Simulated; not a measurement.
## Ba2CuTeO6: parallel and opposed starts

Does Ba2CuTeO6 prefer parallel or opposed moments?

Calculated with an electronic-structure code; PBEsol with U = 6 eV on Cu d; plane-wave spin-polarised DFT, collinear, default PAW files, self-consistent single point.

### Step 1. The structure

The cell holds 20 atoms: 4 Ba, 2 Cu, 2 Te and 12 O. Its edges and angles: a = 5.740 Å, b = 5.877 Å, c = 10.144 Å, α = 105.6°, β = 90.1°, γ = 119.2°.

### Step 2. Start 1: ferro ++

The density is converged from the given moments; the state reached depends on that start.

All moments start parallel, the simplest order.

Contents of input.yaml:

```yaml
crystal:
  lattice:
    - [5.7399721597, 0.0, 0.0]
    - [-2.8673189873, 5.1303500474, 0.0]
    - [-0.0145053807, -3.1285267999, 9.6498166835]
  atoms:
    - { symbol: Ba, position: [0.12888974, 0.25741334, 0.37590949] }
    - { symbol: Ba, position: [0.87111026, 0.74258666, 0.62409051] }
    - { symbol: Ba, position: [0.71665213, 0.43143352, 0.14667728] }
    - { symbol: Ba, position: [0.28334787, 0.56856648, 0.85332272] }
    - { symbol: Cu, position: [0.5922805, 0.18610233, 0.78320736], spin: 1.0 }
    - { symbol: Cu, position: [0.4077195, 0.81389767, 0.21679264], spin: 1.0 }
    - { symbol: Te, position: [0.0, 0.0, 0.0] }
    - { symbol: Te, position: [0.5, 0.0, 0.5] }
    - { symbol: O, position: [0.36382024, 0.7286449, 0.59540379] }
    - { symbol: O, position: [0.63617976, 0.2713551, 0.40459621] }
    - { symbol: O, position: [0.28683359, 0.09686313, 0.88666504] }
    - { symbol: O, position: [0.16891391, 0.79250461, 0.36682444] }
    - { symbol: O, position: [0.81311001, 0.6320427, 0.87661663] }
    - { symbol: O, position: [0.19311232, 0.89909109, 0.10928847] }
    - { symbol: O, position: [0.62433488, 0.79255499, 0.36802349] }
    - { symbol: O, position: [0.80688768, 0.10090891, 0.89071153] }
    - { symbol: O, position: [0.83108609, 0.20749539, 0.63317556] }
    - { symbol: O, position: [0.71316641, 0.90313687, 0.11333496] }
    - { symbol: O, position: [0.18688999, 0.3679573, 0.12338337] }
    - { symbol: O, position: [0.37566512, 0.20744501, 0.63197651] }
magnetization:
  spin_polarized: true
kpoints:
  mp_grid: { grid: [6, 6, 4] }
hamiltonian:
  xc: pbesol
  hubbard:
    sites: [{ species: Cu, l: d, u_eff: 6.0 }]
    projectors: ortho-atomic
scf:
  occupations: { method: fermi_dirac, width: 0.1 }
checkpoint:
  write: ground.run
  compress: false
  write_wavefunctions: false
  write_every: 100000
```

Run with:

```console
$ dft run input.yaml --threads 32 --pin off --max-ram 92160MiB --backend cuda --events-out ev --progress --plain --runs-dir out --max-vram 78GiB
```

Then come: order 2, typed as antiferro +−; start 3: antiferro q=(1/2,0,0) +−+−; start 4: antiferro q=(1/2,0,0) +−−+; run 5 (antiferro q=(0,1/2,1/2) +−−+); start 6: antiferro +−; order 7, typed as antiferro q=(1/2,0,0) +−+−; run 8 (ferro ++); ranking; check by the couplings. Settings of the main run: cutoff 420 eV, 6×6×4 k-mesh, Fermi-Dirac occupations, smearing width 0.1 eV, start orbitals atoms, PAW set soft 2.

Q: Predict the largest site moment in that state.

Of the runs that finished, the antiferromagnetic state from the start «antiferro q=(1/2,0,0) +−−+» lies lowest, with moments up to 0.614 μB, 9.7 meV a magnetic atom below the next, another antiferromagnetic state. The moments on Cu change by no more than 3 % between the orders, so they keep their size. A coupling run on the lowest state with moments reads a negative rotation (-0.016 meV a cell at q = (0.00, -0.50, 0.00) of its cell, a point of a coarse mesh), so another order, collinear or not, may lie lower; for orders in the ranking the self-consistent energies outweigh this reading.

```
lowest state found                : antiferromagnetic (started as antiferro q=(1/2,0,0) +−−+)
largest site moment in that state : 0.614 μB
net moment a cell in that state   : 0 μB
next state                        : antiferromagnetic, 9.71 meV a magnetic atom higher
```

The couplings rank the orders as the self-consistent runs do; the largest miss is 2.00 meV, on an order at 18.9 meV.

Measured cost of this study's runs, whether or not they are used above (PBEsol+U, spin-polarised, Ba2CuTeO6, cutoff 420 eV), all on 1 × NVIDIA GB200 (shared by up to 2 runs) with 32 threads of Arm Neoverse V2, shared host:

| run | atoms | k-mesh | runs | wall time |
| --- | --- | --- | --- | --- |
| SCF | 20 | 6×6×4 | 4 | 7.7 to 9.6 s each |
| SCF | 40 | 3×6×4 | 3 | 6.8 to 7.8 s each |
| SCF | 40 | 6×3×3 | 1 | 6.1 s |
| SCF, exchange couplings and bands, from a saved state | 40 | 3×6×4 | 1 | 2.1 min |

Each time is that of one step. Some steps read the files of earlier runs, which need not all be listed here.

[Logs and program files are shortened in this print: banners, set-up blocks, solver, clock and traceback lines can be left out without a mark of their own.]

[Logs are printed without paths, hosts, clocks, repeated set-up lines and the standing remarks that a program may print on its own settings, such as how far it seeks lower states.]

[Hosts, paths, dates, database ids (printed as entryN), source tags and the programs' standing remarks are cut or masked in the printed files.]

[Where a cell is said to come from a database of computed structures, the database is the Materials Project.]
